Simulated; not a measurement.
## Charge state −1 of Ga_Mg in MgO (Fm-3m)

One charge state (−1) of a substitutional impurity in MgO (Fm-3m), run in a cell of 54 host atoms with 1 Mg taken out and 1 Ga put in.

Calculated with an electronic-structure code; plane-wave PAW DFT, r2SCAN; relaxation and single points of a defect supercell at fixed charge in a uniform background.

### 1. Starting point

The cell holds 54 atoms: 26 Mg, 27 O and 1 Ga. Cell: a = 8.925 Å, b = 8.925 Å, c = 8.925 Å, α = 60.0°, β = 60.0°, γ = 60.0°. It derives from MgO (space group Fm-3m). Nearest the centre at fractional (0.667, 0.667, 0.333): Ga51 at 0.00 Å, O28 at 2.10 Å, O44 at 2.10 Å, O32 at 2.10 Å, O34 at 2.10 Å, O46 at 2.10 Å, O50 at 2.10 Å, Mg9 at 2.98 Å. The cell carries charge −1.

Structure file:

```xyz
54
Lattice="0.0000 6.3112 6.3112 6.3112 0.0000 6.3112 6.3112 6.3112 0.0000" Properties=species:S:1:pos:R:3 pbc="T T T"
Mg    0.0000    0.0000    0.0000
O     2.1037    2.1037    2.1037
Mg    2.1037    2.1037    0.0000
O     4.2075    4.2075    2.1037
Mg    4.2075    4.2075    0.0000
O     6.3112    6.3112    2.1037
Mg    2.1037    0.0000    2.1037
O     4.2075    2.1037    4.2075
Mg    4.2075    2.1037    2.1037
O     6.3112    4.2075    4.2075
Mg    6.3112    4.2075    2.1037
O     8.4150    6.3112    4.2075
Mg    4.2075    0.0000    4.2075
O     6.3112    2.1037    6.3112
Mg    6.3112    2.1037    4.2075
O     8.4150    4.2075    6.3112
Mg    8.4150    4.2075    4.2075
O    10.5187    6.3112    6.3112
Mg    0.0000    2.1037    2.1037
O     2.1037    4.2075    4.2075
Mg    2.1037    4.2075    2.1037
O     4.2075    6.3112    4.2075
Mg    4.2075    6.3112    2.1037
O     6.3112    8.4150    4.2075
Mg    2.1037    2.1037    4.2075
O     4.2075    4.2075    6.3112
Mg    4.2075    4.2075    4.2075
O     6.3112    6.3112    6.3112
Mg    6.3112    6.3112    4.2075
O     8.4150    8.4150    6.3112
Mg    4.2075    2.1037    6.3112
O     6.3112    4.2075    8.4150
Mg    6.3112    4.2075    6.3112
O     8.4150    6.3112    8.4150
Mg    8.4150    6.3112    6.3112
O    10.5187    8.4150    8.4150
Mg    0.0000    4.2075    4.2075
O     2.1037    6.3112    6.3112
Mg    2.1037    6.3112    4.2075
O     4.2075    8.4150    6.3112
Mg    4.2075    8.4150    4.2075
O     6.3112   10.5187    6.3112
Mg    2.1037    4.2075    6.3112
O     4.2075    6.3112    8.4150
Mg    4.2075    6.3112    6.3112
O     6.3112    8.4150    8.4150
Mg    6.3112    8.4150    6.3112
O     8.4150   10.5187    8.4150
Mg    4.2075    4.2075    8.4150
O     6.3112    6.3112   10.5187
Ga    6.3112    6.3112    8.4150
O     8.4150    8.4150   10.5187
Mg    8.4150    8.4150    8.4150
O    10.5187   10.5187   10.5187
```

Known beforehand: the electronic dielectric constant, 3.24, and the static one, 10.37, from a response run on this crystal (DFPT, PBEsol) at that run's own cell.

The cell's shortest repeat is 8.9 Å.

### 2. Geometry, r2SCAN

Each atom starts 0.05 Å or so off its site in a random direction: a symmetric start keeps its symmetry, and would miss off-centre moves and Jahn–Teller distortions. Forces are taken at one point at (¼, ¼, ¼). The cell holds 1 electron more than the neutral one, with a uniform background that keeps it neutral on the whole.

The input, qm1.relax/input.yaml:

```yaml
crystal:
  lattice:
    - [0.0, 2.10374764, 2.10374764]
    - [2.10374764, 0.0, 2.10374764]
    - [2.10374764, 2.10374764, 0.0]
  atoms:
    - { symbol: Mg, position: [0.0, 0.0, 0.0] }
    - { symbol: O, position: [0.5, 0.5, 0.5] }
  supercell: [3, 3, 3]
  defects: [{ substitution: { at: 50, symbol: Ga } }]
total_charge: -1
basis:
  ecutwfc: 500
  xc_grid: 2
hamiltonian:
  xc: r2scan
  pseudopotentials: { kind: paw, paw: { folder: soft_1 } }
kpoints:
  mp_grid: { grid: [1, 1, 1], shift: [0.25, 0.25, 0.25] }
scf:
  occupations: { method: fixed }
  max_iter: 100
output:
  forces: true
  charged_corrections: { epsilon: 3.24, static_epsilon: 10.37 }
relax:
  f_tol: 0.02
  max_steps: 80
  random_displacement: { amplitude: 0.05, seed: 4625 }
checkpoint:
  write: "../qm1.relax.run"
  compress: false
  write_wavefunctions: true
  write_every: 100000
```

Started as:

```console
dft run input.yaml --threads 4 --pin off --max-ram 7536MiB --backend cpu --events-out ev --progress --plain --runs-dir out
```

Numbers of over 12 decimals in the logs are rounded to 6 here.

The program printed:

```text
[... repeated set-up lines and file paths are left out, and long positions are rounded to six places ...]
Engine: dft, aarch64-unknown-linux-gnu
Pseudopotentials: kind: paw
Pseudopotential: Mg, paw, valence charge 10, recommended cutoff 500 eV (meta_gga), soft_1/Mg.paw
Pseudopotential: O, paw, valence charge 6, recommended cutoff 500 eV (meta_gga), soft_1/O.paw
Pseudopotential: Ga, paw, valence charge 13, recommended cutoff 500 eV (meta_gga), soft_1/Ga.paw
Functional definition: r2SCAN
  parameter k0 = 0.174
  parameter k1 = 0.065
  parameter a1 = 4.9479
  exchange = r2scan_x(k0 = k0, k1 = k1, a1 = a1)
  correlation = r2scan_c
Crystal: 54 atoms, lattice volume = 502.776 Å³
Basis set: ecut = 500 eV, 12675 PW (Γ), exchange–correlation on 144×144×144 points (8 copies of the dense FFT grid, shifted against one another)
Bands: 272, of which v1, the nominal top of the filled ones, is band 218 counted from 1 (217 counted from 0)
Symmetry: 1 space group operations
k-points: 1
Non-local potential: Mg, projectors of the file, l = 0: 3, l = 1: 2, l = 2: 1
Non-local potential: O, projectors of the file, l = 0: 2, l = 1: 2, l = 2: 1
Non-local potential: Ga, projectors of the file, l = 0: 2, l = 1: 2, l = 2: 3, l = 3: 1
PAW form: soft (Blöchl's): semilocal exchange-correlation on the pseudo side does not see the compensation charge
PAW frozen core: Mg, regenerated for the run's functional (the file was generated under x = pbe(κ = 0.804, μ = 0.219515), c = pbe(β = 0.066725))
PAW frozen core: O, regenerated for the run's functional (the file was generated under x = pbe(κ = 0.804, μ = 0.219515), c = pbe(β = 0.066725))
PAW frozen core: Ga, regenerated for the run's functional (the file was generated under x = pbe(κ = 0.804, μ = 0.219515), c = pbe(β = 0.066725))
PAW one-centre angular grid: Mg, 302 points (default); XC on 224 Gauss nodes
PAW one-centre angular grid: O, 302 points (default); XC on 160 Gauss nodes
PAW one-centre angular grid: Ga, 590 points (default); XC on 160 Gauss nodes
Initial density: superposition of atomic densities (chi_scale 0.1, normalization cell, long waves kept (reshape's long-wave potential 0.05 eV rms))
Initial wavefunctions: pseudopotential atomic-orbital guess
Functional: x = r2scan, c = r2scan; τ floored in thin density (d = 2e-4 eV/Å³)
SCF iter   1: F=—  HF=-69287.804683 eV  |F-HF|=—  |Δ(HF+E_count)|=         —  Δρ=7.49e-2  dr2=1.47e1  dr2_τ=1.91e0  ethr=3.10e-3  ⟨swp⟩=4.0  Hψ=841  notcnv=0  defer=52
preconditioner: auto → Resta (q_TF=auto, 2.664 Å⁻¹)  ε∞=3.1  [insulator: Δε(μ)=1.655 eV  Ē_g=17.378 eV  n_scr=168 (ndim 8)  ℏωp=25.0 eV  f_vac=0.000  ε∞_Penn≈3.1]
SCF iter   2: F=—  HF=-69294.998602 eV  |F-HF|=—  |Δ(HF+E_count)|=    7.19e0  Δρ=3.80e-2  dr2=4.41e0  dr2_τ=2.31e-1  ethr=3.10e-3  ⟨swp⟩=2.0  Hψ=491  notcnv=0  defer=46
SCF iter   3: F=—  HF=-69298.296147 eV  |F-HF|=—  |Δ(HF+E_count)|=    3.30e0  Δρ=1.12e-2  dr2=3.60e-1  dr2_τ=5.32e-2  ethr=1.01e-3  ⟨swp⟩=2.0  Hψ=375  notcnv=0  defer=50
SCF iter   4: F=—  HF=-69298.490694 eV  |F-HF|=—  |Δ(HF+E_count)|=   1.95e-1  Δρ=4.41e-3  dr2=8.41e-2  dr2_τ=9.64e-3  ethr=8.27e-5  ⟨swp⟩=2.0  Hψ=407  notcnv=0  defer=52
SCF iter   5: F=—  HF=-69298.491382 eV  |F-HF|=—  |Δ(HF+E_count)|=   6.87e-4  Δρ=1.05e-3  dr2=2.97e-3  dr2_τ=2.92e-4  ethr=1.93e-5  ⟨swp⟩=2.0  Hψ=343  notcnv=0  defer=52
SCF iter   6: F=—  HF=-69298.494306 eV  |F-HF|=—  |Δ(HF+E_count)|=   2.92e-3  Δρ=3.72e-4  dr2=6.18e-4  dr2_τ=5.15e-5  ethr=6.81e-7  ⟨swp⟩=2.0  Hψ=343  notcnv=0  defer=52
SCF iter   7: F=—  HF=-69298.494471 eV  |F-HF|=—  |Δ(HF+E_count)|=   1.65e-4  Δρ=8.07e-5  dr2=3.65e-5  dr2_τ=2.46e-6  ethr=1.42e-7  ⟨swp⟩=2.0  Hψ=361  notcnv=0  defer=52
SCF iter   8: F=-69298.494475 eV  HF=-69298.494469 eV  |F-HF|=5.53e-6  |Δ(HF+E_count)|=   1.94e-6  Δρ=4.19e-5  dr2=4.13e-6  dr2_τ=4.55e-7  ethr=2.29e-9  ⟨swp⟩=4.0  Hψ=823  notcnv=0
SCF 1 converged in 8 iterations: F = -69298.494475 eV  dr2 = 4.13e-6
  greatest PAW one-centre occupation: 1.000 electrons in one spin orbital (limit 2), on the Mg atom at site 32 (counted from 0), in its partial waves of l = 0
relax step   1: F+E_penalty+E_count = -69298.49447499 eV  Δ(F+E_penalty+E_count) = +0.000e0 eV  max|allowed force component| = 1.584e0 eV/Å  Δτ_max = 0.0000 Å  (8 SCF iters, dr2 threshold 1.00e-5 eV, accepted)
[... the SCF cycles and remarks between the steps are left out from here to the last step ...]
relax step   2: F+E_penalty+E_count = -69299.31699491 eV  Δ(F+E_penalty+E_count) = -8.225e-1 eV  max|allowed force component| = 1.458e0 eV/Å  Δτ_max = 0.0628 Å  (6 SCF iters, dr2 threshold 1.00e-4 eV, accepted)
relax step   3: F+E_penalty+E_count = -69299.97932726 eV  Δ(F+E_penalty+E_count) = -6.623e-1 eV  max|allowed force component| = 4.615e-1 eV/Å  Δτ_max = 0.1625 Å  (6 SCF iters, dr2 threshold 1.00e-4 eV, accepted)
relax step   4: F+E_penalty+E_count = -69300.10805331 eV  Δ(F+E_penalty+E_count) = -1.287e-1 eV  max|allowed force component| = 2.961e-2 eV/Å  Δτ_max = 0.0332 Å  (6 SCF iters, dr2 threshold 2.13e-5 eV, accepted)
SCF iter   1: F=—  HF=-69300.107797 eV  |F-HF|=—  |Δ(HF+E_count)|=         —  Δρ=3.64e-4  dr2=4.85e-4  dr2_τ=2.71e-3  ethr=5.78e-7  ⟨swp⟩=5.0  Hψ=544  notcnv=0  defer=52
SCF iter   2: F=—  HF=-69300.107973 eV  |F-HF|=—  |Δ(HF+E_count)|=   1.77e-4  Δρ=1.93e-4  dr2=1.26e-4  dr2_τ=1.13e-5  ethr=1.11e-7  ⟨swp⟩=2.0  Hψ=390  notcnv=0  defer=52
SCF iter   3: F=—  HF=-69300.107977 eV  |F-HF|=—  |Δ(HF+E_count)|=   3.73e-6  Δρ=6.58e-5  dr2=1.79e-5  dr2_τ=2.67e-6  ethr=2.88e-8  ⟨swp⟩=2.0  Hψ=436  notcnv=0  defer=45
SCF iter   4: F=—  HF=-69300.108546 eV  |F-HF|=—  |Δ(HF+E_count)|=   5.69e-4  Δρ=1.62e-5  dr2=1.01e-6  dr2_τ=8.81e-8  ethr=4.10e-9  ⟨swp⟩=2.0  Hψ=436  notcnv=0  defer=45
SCF iter   5: F=—  HF=-69300.108547 eV  |F-HF|=—  |Δ(HF+E_count)|=   2.71e-7  Δρ=5.54e-6  dr2=1.39e-7  dr2_τ=1.34e-8  ethr=2.31e-10  ⟨swp⟩=2.0  Hψ=326  notcnv=0  defer=45
SCF iter   6: F=-69300.108547 eV  HF=-69300.108547 eV  |F-HF|=7.73e-9  |Δ(HF+E_count)|=   1.39e-8  Δρ=1.68e-6  dr2=1.27e-8  dr2_τ=1.32e-9  ethr=2.29e-11  ⟨swp⟩=4.0  Hψ=796  notcnv=0
SCF 5 converged in 6 iterations: F = -69300.108547 eV  dr2 = 1.27e-8
relax step   5: F+E_penalty+E_count = -69300.10854659 eV  Δ(F+E_penalty+E_count) = -4.933e-4 eV  max|allowed force component| = 5.571e-3 eV/Å  Δτ_max = 0.0037 Å  (6 SCF iters, accepted)
NSCF: frozen V_eff on 1 k-points
the band table was solved once a step of the walk had ended and its energy, with any forces and stress, was formed, with the checks that follow a solve (1118 applications of the Hamiltonian). They found nothing against the state; [...]
iter 1 solved again at ethr=2.92e-12 eV; its pass at ethr=3.10e-3 eV (dr2=1.27e-8 eV) is discarded
SCF iter   1: F=—  HF=-69300.108547 eV  |F-HF|=—  |Δ(HF+E_count)|=         —  Δρ=1.68e-6  dr2=1.27e-8  dr2_τ=1.32e-9  ethr=2.92e-12  ⟨swp⟩=1.0  Hψ=755  notcnv=0
SCF iter   2: F=-69300.108547 eV  HF=-69300.108547 eV  |F-HF|=5.24e-10  |Δ(HF+E_count)|=   1.27e-9  Δρ=6.73e-7  dr2=1.99e-9  dr2_τ=2.21e-10  ethr=2.92e-12  ⟨swp⟩=3.0  Hψ=582  notcnv=0
SCF 6 converged in 2 iterations: F = -69300.108547 eV  dr2 = 1.99e-9
NSCF: frozen V_eff on 1 k-points
the band table was solved once a step of the walk had ended and its energy, with any forces and stress, was formed, with the checks that follow a solve (791 applications of the Hamiltonian). They found nothing against the state; [...]
SCF converged after 2 iterations
Free energy (F): -69300.108547 eV
Harris-Foulkes:  -69300.108547 eV  (|F-HF|=5.24e-10)
Internal energy: -69300.108547 eV  (E = F + TS)
E sigma→0 (E₀):  -69300.108547 eV
Fermi energy:    11.861874 eV
--- Per-component energies (eV) ---
  E_band       = -8086.079981
  E_kinetic    = 6669.349308
  E_local      = -45309.227149  (includes V_loc(G=0)·N_el)
  E_nonlocal   = 6367.681476
  E_hartree    = 15468.315350
  E_xc         = -2711.083403
  E_vxc        = -3879.762694  (∫ρ·V_xc dr)
  E_paw        = -14355.575180  (= ΣΔE_a)
  E_vpaw       = -3117.574128  (= ΣTr[D̂ρ^β])
  E_aug_tail   = 0.007128  (compensation charges beyond the density's cutoff)
  E_vtau       = 246.815168  (kinetic-family band-sum trace: ∫τ·v_τ [+ j·A + Jᵃ·Aᵃ] dr)
  E_ewald      = -35427.379190
  E_core_change = -2.196885  (= ΣΔE_core)
  E_smearing   = -0.000000  (= −TS)
  E_closure    = 0.000000  (closes the sum)
  E_deformation_potential = -18.455795  (in the stress; not in F)
  Σ components = -69300.108547   (vs F -69300.108547, Δ=0.00e0)
--- Forces (eV/Å), atoms counted from 1 ---
  atom   1  Mg     0.00050221     0.00265882     0.00016062
  atom   2  O      0.00035738     0.00050514    -0.00190804
  [... 25 atoms left out ...]
  atom  28  O     -0.00264672    -0.00396662     0.00168307
  [... 3 atoms left out ...]
  atom  32  O     -0.00483931     0.00358495    -0.00506809
  [... 1 atom left out ...]
  atom  34  O     -0.00225343     0.00564981     0.00224854
  atom  35  Mg     0.00097389     0.00125761    -0.00171694
  [... 8 atoms left out ...]
  atom  44  O      0.00288352    -0.00468902    -0.00411069
  [... 1 atom left out ...]
  atom  46  O      0.00505145    -0.00237954     0.00281670
  atom  47  Mg     0.00076083     0.00141927    -0.00279960
  [... 2 atoms left out ...]
  atom  50  O      0.00364990     0.00455811    -0.00417367
  atom  51  Ga    -0.00029422     0.00072696    -0.00144059
  [... 1 atom left out ...]
  atom  53  Mg     0.00248328     0.00210152    -0.00142883
  [... 1 atom left out ...]
  max |Σ_I F_I| component: 5.09e-2 eV/Å
--- Charged-cell corrections in eV (Makov–Payne, q = -1.000 e, ε = 10.370) ---
  F (periodic)     = -69300.108547  (uncorrected; the corrections below are reported, never added to it)
  E_corr1          = +0.252188  (monopole, q²α_M/2εL)
  F Makov-Payne    = -69299.856359  (F + E_corr1; no measured alignment; for a localised charge, not one spread in a band: unchecked)
  no potential alignment in this run, which stands beside a crystal: run the host's input off dft write-host-input, and read the two finished runs by dft place-levels (neither reads a slab, a wire or a sheet, whose cell leaves a vacuum)
--- Band table (eV) ---
  k-point 0: bands = ["-67.2420", "-67.2418", "-67.2397", "-67.2395", [... 264 left out ...] "21.4415", "21.4869", "21.6085", "21.6471"]
--- Relaxed structure (5 steps of the walk, 5 accepted, 0 SCFs on fresh bases) ---
  F+E_penalty+E_count = -69300.10854659 eV   max|allowed force component| = 5.571e-3 eV/Å
  atoms:
    - { symbol: Mg, position: [0.001480, 0.000773, -0.000348] }
    - { symbol: O, position: [0.165927, 0.165189, 0.168574] }
    [... 25 atoms left out ...]
    - { symbol: O, position: [0.485252, 0.484485, 0.516142] }
    [... 3 atoms left out ...]
    - { symbol: O, position: [0.485203, 0.846221, 0.154450] }
    [... 1 atom left out ...]
    - { symbol: O, position: [0.484973, 0.845983, 0.515896] }
    - { symbol: Mg, position: [0.333436, 0.665226, 0.667698] }
    [... 8 atoms left out ...]
    - { symbol: O, position: [0.846946, 0.484461, 0.154469] }
    [... 1 atom left out ...]
    - { symbol: O, position: [0.846713, 0.484235, 0.515904] }
    - { symbol: Mg, position: [0.665971, 0.332701, 0.667689] }
    [... 2 atoms left out ...]
    - { symbol: O, position: [0.846701, 0.845981, 0.154191] }
    - { symbol: Ga, position: [0.665973, 0.665269, 0.335135] }
    [... 1 atom left out ...]
    - { symbol: Mg, position: [0.665894, 0.665159, 0.667582] }
    [... 1 atom left out ...]
```

Wall time 1.8 min (4 threads of Arm Neoverse N1, shared host); peak memory 1.5 GiB; 6.8 min of CPU time.

Relaxation path:

| step | energy less that of the first step (eV) | largest force component (eV/Å) |
| --- | --- | --- |
| 1 | 0.0000 | 1.5841 |
| 2 | -0.8225 | 1.4578 |
| 3 | -1.4849 | 0.4615 |
| 4 | -1.6136 | 0.0296 |
| 5 | -1.6141 | 0.0056 |

The atoms that moved most (Å, from the sites as typed, ahead of the random displacement, the mean shift of all atoms taken out):

| atom | dx | dy | dz | length |
| --- | --- | --- | --- | --- |
| O50 | -0.001 | -0.002 | 0.178 | 0.178 |
| O32 | 0.002 | -0.178 | 0.002 | 0.178 |
| O46 | -0.002 | 0.178 | -0.001 | 0.178 |
| O44 | -0.178 | 0.002 | 0.001 | 0.178 |
| O34 | 0.178 | -0.002 | -0.001 | 0.178 |
| O28 | 0.001 | 0.002 | -0.177 | 0.177 |
| Mg1 | 0.000 | 0.000 | 0.028 | 0.028 |
| Mg19 | 0.000 | -0.028 | 0.000 | 0.028 |

The largest force component ends at 0.0056 eV/Å, within the tolerance of 0.02 eV/Å. The energy fell by 1.61 eV, counted from the randomly displaced start.

Neighbours of Ga51 at the end:

| atom | distance (Å) |
| --- | --- |
| O50 | 2.281 |
| O32 | 2.281 |
| O44 | 2.281 |
| O34 | 2.281 |
| O28 | 2.282 |
| O46 | 2.282 |
| Mg49 | 2.966 |
| Mg39 | 2.966 |
| Mg15 | 2.966 |
| Mg33 | 2.966 |
| Mg53 | 2.966 |
| Mg45 | 2.967 |
| Mg37 | 2.967 |
| Mg13 | 2.968 |
| Mg21 | 2.968 |
| Mg35 | 2.968 |

(Part 1 of 2 ends here.)

[Logs are printed without paths, hosts, clocks, repeated set-up lines and the standing remarks that a program may print on its own settings, such as how far it seeks lower states.]

[Hosts, paths, dates, database ids (printed as entryN), source tags and the programs' standing remarks are cut or masked in the printed files.]

[A defect's name tells the site on which it was built; relaxed atoms can leave that site.]

[For some hosts the program warned that the k-mesh of the response run may be too coarse for force constants and the static dielectric constant; such warnings are not shown here.]
